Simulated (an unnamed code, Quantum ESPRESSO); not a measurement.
**BaZrO3 (Pm-3m): third-order response**

Aim: Raman and infrared lines of BaZrO3 (Pm-3m).

Method: DFT LDA, scalar-relativistic, plane waves, PseudoDojo norm-conserving pseudopotentials, in Quantum ESPRESSO 8.0 development, patched.

Experimental background.

For BaZrO3, cubic perovskite (undoped submicron crystals from molten salt synthesis), “Excitation-Dependent Photoluminescence of BaZrO3:Eu3+ Crystals” (2022, pmc:9457899) gives, by XRD Rietveld refinement: lattice constant a (a, undoped) 4.1947 ± 0.0002 Å [submicron molten-salt powder; measurement temperature not stated].

“Broadband dielectric spectroscopy of Ba(Zr,Ti)O3: dynamics of relaxors and diffuse ferroelectrics” (2013, arxiv:1312.3131) quotes from earlier work for BaZrO3, cubic perovskite (ceramic, earlier study, 300 K): static dielectric constant (static permittivity) about 36 [polycrystalline ceramic; value quoted from the authors' earlier paper].

For BaZrO3, cubic perovskite (polycrystalline, earlier work), “Lattice dynamics and Raman spectrum of BaZrO3 single crystals” (2019, arxiv:1907.02008) quotes earlier work: infrared mode (TO1 at Gamma, T1u) 116 cm⁻¹ [Literature IR value quoted for comparison; temperature and sample not stated in passage]; infrared mode (TO2 at Gamma, T1u) 214 cm⁻¹ [Literature IR value quoted for comparison; temperature and sample not stated in passage]; infrared mode (TO3 at Gamma, T1u) 520 cm⁻¹ [Literature IR value quoted for comparison; temperature and sample not stated in passage].

Most raw output is cut from this account.

## (1) The structure

It takes space group Pm-3m (No. 221, cubic). Conventional cell: a = 4.191 Å, b = 4.191 Å, c = 4.191 Å, α = 90.00°, β = 90.00°, γ = 90.00°. Nearest to Ba lie 12 O at 2.96 Å. Nearest to Zr lie 6 O at 2.10 Å. O has 2 Zr at 2.10 Å and 4 Ba at 2.96 Å nearest. Farther neighbours and most contacts between anions are not listed.

As a file:

```cif
data_structure
_symmetry_space_group_name_H-M 'Pm-3m'
_symmetry_Int_Tables_number 221
_cell_length_a 4.1913
_cell_length_b 4.1913
_cell_length_c 4.1913
_cell_angle_alpha 90.000
_cell_angle_beta 90.000
_cell_angle_gamma 90.000
_cell_volume 73.63
loop_
_atom_site_label
_atom_site_type_symbol
_atom_site_symmetry_multiplicity
_atom_site_Wyckoff_symbol
_atom_site_fract_x
_atom_site_fract_y
_atom_site_fract_z
_atom_site_occupancy
Ba1 Ba 1 a 0.00000 0.00000 0.00000 1
Zr1 Zr 1 b 0.50000 0.50000 0.50000 1
O1 O 3 c 0.00000 0.50000 0.50000 1
```

## (2) A probe with smearing

A cheap run with smearing and empty bands tells whether the crystal has a gap, which decides between fixed occupations and smearing later on.

The input, probe.in:

```
&control
   calculation = 'scf'
   prefix = 'x'
   outdir = './tmp'
   pseudo_dir = './pseudo'
   tprnfor = .true.
   tstress = .true.
   verbosity = 'high'
/
&system
   ibrav = 1
   celldm(1) = 7.9204847
   nat = 5
   ntyp = 3
   ecutwfc = 72.0
   occupations = 'smearing'
   smearing = 'gaussian'
   degauss = 0.01
/
&electrons
   conv_thr = 1.0d-07
   mixing_beta = 0.7
   electron_maxstep = 100
/
ATOMIC_SPECIES
 Ba    137.3270  Ba.upf
 Zr     91.2240  Zr.upf
 O      15.9990  O.upf
ATOMIC_POSITIONS crystal
 Ba     0.000000000   0.000000000   0.000000000
 Zr     0.500000000   0.500000000   0.500000000
 O      0.000000000   0.500000000   0.500000000
 O      0.500000000   0.000000000   0.500000000
 O      0.500000000   0.500000000   0.000000000
K_POINTS automatic
 4 4 4 0 0 0
```

Launch:

```
$ OMP_NUM_THREADS=1 mpirun -n 8 pw.x -nk 8 -in probe.in > probe.out
```

Numbers from this step:

- volume per atom: 14.73 Å³
- pressure: -5.643 GPa
- gap on the k-mesh: 3.105 eV

A gap of 3.1 eV opens on this mesh, so the crystal is taken as an insulator; the start stands at -5.6 GPa.

## (3) Relaxation

Frequencies change by per cents with a per cent of volume, so the structure is first brought to rest at this level of theory.

The input, relax.in:

```
&control
   calculation = 'vc-relax'
   prefix = 'x'
   outdir = './tmp'
   pseudo_dir = './pseudo'
   tprnfor = .true.
   tstress = .true.
   forc_conv_thr = 2.0d-05
   etot_conv_thr = 1.0d-07
   nstep = 40
/
&system
   ibrav = 1
   celldm(1) = 7.9204847
   nat = 5
   ntyp = 3
   ecutwfc = 72.0
   occupations = 'fixed'
   nbnd = 22
/
&electrons
   conv_thr = 1.0d-11
   mixing_beta = 0.7
   electron_maxstep = 100
/
&ions
/
&cell
   press_conv_thr = 0.2
/
ATOMIC_SPECIES
 Ba    137.3270  Ba.upf
 Zr     91.2240  Zr.upf
 O      15.9990  O.upf
ATOMIC_POSITIONS crystal
 Ba     0.000000000   0.000000000   0.000000000
 Zr     0.500000000   0.500000000   0.500000000
 O      0.000000000   0.500000000   0.500000000
 O      0.500000000   0.000000000   0.500000000
 O      0.500000000   0.500000000   0.000000000
K_POINTS automatic
 6 6 6 0 0 0
```

Launch:

```
$ OMP_NUM_THREADS=1 mpirun -n 8 pw.x -nk 8 -in relax.in > relax.out
```

Hardware: 8 MPI ranks.

Step by step:

```tsv
step	energy less that of the first step (eV)	largest force (eV/Å)	pressure (GPa)	volume (Å³)
1	0.0000	0.0000	-5.67	73.63
2	-0.0430	0.0000	-0.74	71.52
3	-0.0436	0.0000	0.04	71.22
4	-0.0436	0.0000	0.00	71.23
5	-0.0436	0.0000	0.00	71.23
6	-0.0338	0.0000	-0.23	71.23
```

```tsv
conventional cell, symmetrised	before	after	change
a (Å)	4.191	4.145	-1.1 %
b (Å)	4.191	4.145	-1.1 %
c (Å)	4.191	4.145	-1.1 %
volume (Å³/atom)	14.73	14.25	-3.3 %
```

The relaxed structure:

```cif
data_structure
_symmetry_space_group_name_H-M 'P 1'
_symmetry_Int_Tables_number 1
_cell_length_a 4.1453
_cell_length_b 4.1453
_cell_length_c 4.1453
_cell_angle_alpha 90.000
_cell_angle_beta 90.000
_cell_angle_gamma 90.000
_cell_volume 71.23
loop_
_atom_site_label
_atom_site_type_symbol
_atom_site_fract_x
_atom_site_fract_y
_atom_site_fract_z
_atom_site_occupancy
Ba1 Ba 0.00000 0.00000 0.00000 1
Zr2 Zr 0.50000 0.50000 0.50000 1
O3 O 0.00000 0.50000 0.50000 1
O4 O 0.50000 0.00000 0.50000 1
O5 O 0.50000 0.50000 0.00000 1
```

The last row of the table of steps is pw.x's closing run on a basis chosen anew for the final cell, so its energy can jump.

This step gave:

```yaml
volume_per_atom: 14.25 Å³
pressure: -0.227 GPa
gap_on_the_k_mesh: 3.180 eV
```

The volume changes by -3.3 % from the cell with which this run began.

## (4) Ground state

Perturbation theory inherits every error of the wavefunctions, so the threshold is set near the limit of the arithmetic. With a gap, occupations are fixed, which also allows the response to an electric field.

The input, scf.in:

```
&control
   calculation = 'scf'
   prefix = 'x'
   outdir = './tmp'
   pseudo_dir = './pseudo'
   tprnfor = .true.
   tstress = .true.
/
&system
   ibrav = 1
   celldm(1) = 7.8334673
   nat = 5
   ntyp = 3
   ecutwfc = 72.0
   occupations = 'fixed'
   nbnd = 22
/
&electrons
   conv_thr = 1.0d-12
   mixing_beta = 0.7
   electron_maxstep = 100
/
ATOMIC_SPECIES
 Ba    137.3270  Ba.upf
 Zr     91.2240  Zr.upf
 O      15.9990  O.upf
ATOMIC_POSITIONS crystal
 Ba     0.000000000   0.000000000   0.000000000
 Zr     0.500000000   0.500000000   0.500000000
 O      0.000000000   0.500000000   0.500000000
 O      0.500000000   0.000000000   0.500000000
 O      0.500000000   0.500000000   0.000000000
K_POINTS automatic
 6 6 6 0 0 0
```

Launch:

```
$ OMP_NUM_THREADS=1 mpirun -n 8 pw.x -nk 8 -in scf.in > scf.out
```

Hardware: 8 MPI ranks.

The cell stands at -0.23 GPa, close enough for stiff modes, while soft ones can move.

## (5) Zone-centre response

At q = 0 one unit cell holds all displacements; symmetry groups them into irreducible representations that are solved one by one. The response to a field gives ε∞ and the Born charges, which polar modes need. Third-order response adds the Raman tensors.

The input, ph.in:

```
phonons
&inputph
   prefix = 'x'
   outdir = './tmp'
   fildyn = 'g.dyn'
   tr2_ph = 1.0d-18
   epsil = .true.
   lraman = .true.
   elop = .true.
/
0.000000000 0.000000000 0.000000000
```

Launch:

```
$ OMP_NUM_THREADS=1 mpirun -n 8 ph.x -nk 8 -in ph.in > ph.out
```

This step gave:

```yaml
miss_of_the_charge_sum_rule: 0.01072 e
largest_acoustic_frequency_at_the_zone_centre_before_the_sum_rule: 0.98 cm⁻¹
highest_optical_zone_centre_mode_no_lo_to_term: 529.1 cm⁻¹
lowest_optical_zone_centre_mode: 98.72 cm⁻¹
mean_high_frequency_dielectric_constant: 4.902
largest_born_charge_in_size_third_of_the_trace: 6.115 e
```

Born charge (rows field, columns displacement), before the sum rule (e), principal values of the symmetric part by kind of site:

```tsv
atom	atoms with these values	low	middle	high	mean
Ba1	1	2.74	2.74	2.74	2.74
Zr2	1	6.11	6.11	6.11	6.11
O3	3	-4.80	-2.03	-2.03	-2.95
```

In full for Zr2:

```
6.11 0.00 0.00
0.00 6.11 0.00
0.00 0.00 6.11
```

High-frequency dielectric tensor:

```
4.90 0.00 0.00
0.00 4.90 0.00
0.00 0.00 4.90
```

The acoustic modes at Γ come out as far as 1.0 cm⁻¹ from zero, where they should vanish, a small numerical error; the Born charges miss their sum rule by 0.011 e, which is good.

## (6) Modes with the sum rule

A rigid shift of the crystal must cost nothing, but grids and finite bases break this; the acoustic sum rule is imposed before the matrix is diagonalised again. With Born charges the intensities follow, and the static dielectric tensor.

The input, dynmat.in:

```
&input
   fildyn = 'g.dyn'
   asr = 'simple'
   fileig = 'dynmat.eig'
   lperm = .true.
/
```

Launch:

```
$ dynmat.x -in dynmat.in > dynmat.out
```

Read from the output:

```
lowest optical zone-centre mode : 98.71 cm⁻¹
mean static dielectric constant : 63.29
```

Unit eigenvectors of the mass-weighted matrix after the sum rule; no LO-TO term. Modes at Γ, with each element's share of the kinetic energy:

```tsv
mode	frequency (cm⁻¹)	symmetry	Ba %	Zr %	O %
1	0.0	acoustic	50	33	17
2	0.0	acoustic	50	33	17
3	0.0	acoustic	50	33	17
4	98.7	T1u	42	9	50
5	98.7	T1u	42	9	50
6	98.7	T1u	42	9	50
7	172.0	T2u	0	0	100
8	172.0	T2u	0	0	100
9	172.0	T2u	0	0	100
10	194.1	T1u	9	56	36
11	194.1	T1u	9	56	36
12	194.1	T1u	9	56	36
13	529.1	T1u	0	3	97
14	529.1	T1u	0	3	97
15	529.1	T1u	0	3	97
```

Displacements in mode 6 (98.7 cm⁻¹), the largest set to 1:
```
Ba1  0.00  0.00  0.48
Zr2  0.00  0.00 -0.27
O3   0.00  0.01 -1.00
O4   0.01  0.00 -1.00
O5   0.01  0.01 -0.58
```

Displacements in mode 14 (529.1 cm⁻¹), the largest set to 1:
```
Ba1  0.00 -0.01  0.00
Zr2  0.00 -0.07  0.00
O3   0.04 -0.25  0.00
O4  -0.01  1.00  0.00
O5  -0.01 -0.25  0.00
```

Degenerate modes summed, no LO-TO term. Infrared lines, with heights relative to the strongest:

```tsv
position (cm⁻¹)	lines merged	label	IR intensity, relative
99	3	T1u	58
172	3	T2u	0.0
194	3	T1u	91
529	3	T1u	100
```

Static dielectric tensor (ions relaxed, fixed cell):

```
63.29  0.00  0.00
 0.00 63.29  0.00
 0.00  0.00 63.29
```

The rule moves no optical mode by more than 0.1 cm⁻¹.

## (7) Sum rules set otherwise: a sum rule for molecules or wires on a crystal

This rule also removes rotations, which suits wires and not a crystal; it is tried to see the harm.

The input, dynmat.in:

```
&input
   fildyn = 'g.dyn'
   asr = 'one-dim'
   fileig = 'dynmat.eig'
   lperm = .true.
/
```

Launch:

```
$ dynmat.x -in dynmat.in > dynmat.out
```

The run ended normally, but on settings that are not sound.

The fault: a sum rule for molecules or wires on a crystal; 1 optical mode is projected out to zero frequency, as if it were a rotation, and the static dielectric tensor is spoilt.

For a crystal the rule has to be 'simple' or 'crystal'.

Zone-centre frequencies as printed; negative means imaginary. Modes:

```tsv
mode	frequency (cm⁻¹)
1	0
2	0
3	0
4	0
5	98.71
6	98.71
7	122.5
8	172
9	172
10	194.1
11	194.1
12	236.8
13	494.9
14	529.1
15	529.1
```

## (8) Sum rules set otherwise (asr crystal)

The rule can be imposed in more than one way; the choices should agree where the raw error is small.

The input, dynmat.in:

```
&input
   fildyn = 'g.dyn'
   asr = 'crystal'
   fileig = 'dynmat.eig'
   lperm = .true.
/
```

Launch:

```
$ dynmat.x -in dynmat.in > dynmat.out
```

Read from the output:

| Item | Value |
| --- | --- |
| mean static dielectric constant | 63.28 |

Zone-centre frequencies as printed; negative means imaginary. Modes:

```tsv
mode	frequency (cm⁻¹)
1	0
2	0
3	0
4	98.71
5	98.71
6	98.71
7	172
8	172
9	172
10	194.1
11	194.1
12	194.1
13	529.1
14	529.1
15	529.1
```

Against the first rule no mode moves by more than 0.1 cm⁻¹.

## (9) The LO-TO splitting (1 0 0)

A longitudinal polar mode sets up a macroscopic field that stiffens it; the term hangs on the direction from which q goes to zero.

The input, dynmat.in:

```
&input
   fildyn = 'g.dyn'
   asr = 'simple'
   fileig = 'dynmat.eig'
   q(1) = 1.0
   q(2) = 0.0
   q(3) = 0.0
/
```

Launch:

```
$ dynmat.x -in dynmat.in > dynmat.out
```

This step gave:

```
highest mode moved by the LO-TO term : 718.0 cm⁻¹
```

Zone-centre frequencies as printed; negative means imaginary. Modes:

```tsv
mode	frequency (cm⁻¹)
1	0
2	0
3	0
4	98.71
5	98.71
6	138.8
7	172
8	172
9	172
10	194.1
11	194.1
12	365.5
13	529.1
14	529.1
15	718
```

The field moves 3 modes; the highest of them now lies at 718 cm⁻¹, where the highest that moved away lay at 529.

## (10) Cross-check with the unnamed code

The same cell goes through another code at the same cutoff. The files are of one family, but the unnamed code's library holds files of its own making for some heavy elements, so those for Ba may differ. Its k mesh is centred on Γ.

This step: DFT LDA, scalar-relativistic, plane waves, norm-conserving pseudopotentials of its library (PseudoDojo's, some remade) (unnamed code).

The input, input.yaml:

```yaml
crystal:
  lattice:
    - [4.1452923779, 0.0, 0.0]
    - [0.0, 4.1452923779, 0.0]
    - [0.0, 0.0, 4.1452923779]
  atoms:
    - { symbol: Ba, position: [0.0, 0.0, 0.0] }
    - { symbol: Zr, position: [0.5, 0.5, 0.5] }
    - { symbol: O, position: [0.0, 0.5, 0.5] }
    - { symbol: O, position: [0.5, 0.0, 0.5] }
    - { symbol: O, position: [0.5, 0.5, 0.0] }
kpoints:
  mp_grid: { grid: [6, 6, 6] }
hamiltonian:
  xc: lda
  pseudopotentials: { kind: nc, accuracy: standard }
scf:
  occupations: { method: fixed }
output:
  eigenvalues: true
basis:
  ecutwfc: 979.61
phonons:
  method: dfpt
  dielectric: true
  rigid_motions: translations
  raman: true
```

Launch:

```
$ dft run input.yaml --threads 8 --pin off --max-ram 16384MiB --backend cpu --events-out ev --progress --plain --runs-dir out
```

Elapsed: 2.1 min, on 8 threads; peak memory 3.3 GiB; 15 min of CPU time.

Read from the output:

```yaml
gap_on_the_k_mesh: 3.208 eV
sum_rule_residual_before_enforcement: 7.02e-4 eV/Å²
miss_of_the_charge_sum_rule: 5.14e-4 e
estimated_error_of_the_dielectric_tensor: 0.01312
estimated_error_of_the_born_charges: 0.01994 e
highest_optical_zone_centre_mode_no_lo_to_term: 529.2 cm⁻¹
lowest_optical_zone_centre_mode: 90.25 cm⁻¹
mean_high_frequency_dielectric_constant: 4.895
largest_born_charge_in_size_third_of_the_trace: 6.105 e
mean_static_dielectric_constant: 72.92
highest_mode_moved_by_the_lo_to_term: 717.7 cm⁻¹
```

Transverse modes. Infrared lines, with heights relative to the strongest:

```tsv
position (cm⁻¹)	label	IR intensity ((D/Å)²/amu), degenerate modes summed, relative
90	T1u	60
167	T2u	0.0
193	T1u	87
529	T1u	100
```

## (11) The two compared: QE PseudoDojo and the unnamed code, library NC

Worked out from the results:

```yaml
root_mean_square_difference: 4.99 cm⁻¹
largest_difference: 8.4 cm⁻¹
```

Optical modes, paired by symmetry label. Frequencies side by side, by row:

```tsv
q (reciprocal lattice)	mode	QE PseudoDojo (cm⁻¹)	unnamed code, library NC (cm⁻¹)
0 0 0	4	98.7	90.3
0 0 0	5	98.7	90.3
0 0 0	6	98.7	90.3
0 0 0	7	172	166.7
0 0 0	8	172	166.7
0 0 0	9	172	166.7
0 0 0	10	194.1	193.2
0 0 0	11	194.1	193.2
0 0 0	12	194.1	193.2
0 0 0	13	529.1	529.2
0 0 0	14	529.1	529.2
0 0 0	15	529.1	529.2
```

The two runs side by side. Further quantities:

```tsv
quantity	QE PseudoDojo	unnamed code, library NC
mean ε∞	4.902	4.895
largest Born charge in size (e; the first before, the second after the charge sum rule)	6.115	6.105
summed IR intensity ((D/Å)²/amu)	167.5	167
```

At the zone centre the largest difference (acoustic modes at Γ apart) is 2 % of the highest mode, but 9 % of the mode at 99 cm⁻¹ on which it sits.

## (12) What came out

```json
{
  "space group after relaxation": "Pm-3m",
  "volume per atom": "14.2 Å³",
  "gap on the k-mesh": "3.18 eV",
  "highest optical zone-centre mode (no LO-TO term)": "529.1 cm⁻¹",
  "lowest optical zone-centre mode": "98.7 cm⁻¹",
  "highest mode moved by the LO-TO term": "718.0 cm⁻¹",
  "mean high-frequency dielectric constant": "4.90",
  "largest Born charge in size (third of the trace)": "6.11 e",
  "mean static dielectric constant": "63.3",
  "imaginary optical modes at the zone centre (no q mesh in this session)": "none",
  "largest difference from the unnamed code, library NC": "8.4 cm⁻¹"
}
```

In words: No mode is Raman active in this structure; the strongest infrared line lies at 529 cm⁻¹. At the LDA level the optical modes of BaZrO3 (Pm-3m) at the zone centre (no LO-TO term) run from 99 to 529 cm⁻¹. Along the directions run, the highest mode that the macroscopic field moves lies at 718 cm⁻¹. Lattice motion raises the mean dielectric constant from 4.902 to 63.29. Of the 12 optical modes, 9 are infrared active alone and 3 are silent. QE PseudoDojo and the unnamed code, library NC differ by 5.0 cm⁻¹ in the root mean square and by 8.4 cm⁻¹ at most, 1.6 % of the highest mode compared (acoustic modes at Γ left out); the two use different potentials, and the cell was not relaxed for the second set. These are harmonic frequencies at zero temperature: anharmonic shifts and linewidths and thermal expansion are left out. Spin-orbit coupling is left out, which can matter for the heavy elements here. The relaxation ran at 72 Ry, under the 84 Ry recommended for these files; the stress of so short a basis can leave the cell about one per cent too small. The published file for Ba has no f projectors, which tends to make oxide cells too large. The unnamed code warns that the cutoff lies 14 % under the one recommended for these files; agreement at one cutoff is not convergence. The total energies of the two programs lie far apart, so at least one potential file in the unnamed code's library differs from the published one read by the first program. ph.x warns of a negative core charge on this density grid, which can shift soft modes; the second program bounds the effect. The build is a development version in which the Raman tensors of release 7.5 are mended; dynmat.x leaves out the electro-optic term of LO lines.

Calculation against experiment:

| quantity | measured | LDA PseudoDojo norm-conserving, Quantum ESPRESSO | LDA norm-conserving PseudoDojo |
| --- | --- | --- | --- |
| lattice constant a (Å) | 4.1947 | 4.145 (-1.2 %) | - |
| static dielectric constant (mean of the tensor) | 36 | 63.29 (+75.8 %) | 72.92 (+102.6 %) |
| infrared mode, TO1 at Gamma, T1u (cm⁻¹) | 116 | 99 (-14.9 %) | 90 (-22.2 %) |
| infrared mode, TO2 at Gamma, T1u (cm⁻¹) | 214 | 194 (-9.3 %) | 193 (-9.7 %) |
| infrared mode, TO3 at Gamma, T1u (cm⁻¹) | 520 | 529 (+1.8 %) | 529 (+1.8 %) |

Measured values from pmc:9457899 (2022), arxiv:1312.3131 (2013) and arxiv:1907.02008 (2019).

How well it matches: Measured modes were matched to the nearest mode of that symmetry; at LDA PseudoDojo norm-conserving, Quantum ESPRESSO, 3 of them have a partner, and the computed frequencies miss them by 8.7 % on average (mean signed -7.5 %), which is a clear miss. The lattice constant a is off by -1.2 %: fair agreement. The static dielectric constant is off by +75.8 % at LDA PseudoDojo norm-conserving, Quantum ESPRESSO. The grades are ours: good and fair within 0.7 and 1.5 % for the lattice constant a, 10 and 25 % for the static dielectric constant and 3 and 7 % for the infrared mode. For lattice constants, static dielectric constant and infrared mode the calculation has a static lattice, without zero-point motion or thermal expansion (measured at up to 300 K).

[Host names and launcher messages were left out of these logs when they were recorded.]

[Logs are printed without paths, hosts, clocks, repeated set-up lines and the standing remarks that a program may print on its own settings, such as how far it seeks lower states.]

[Hosts, paths, dates, database ids (printed as entryN), source tags and the programs' standing remarks are cut or masked in the printed files.]
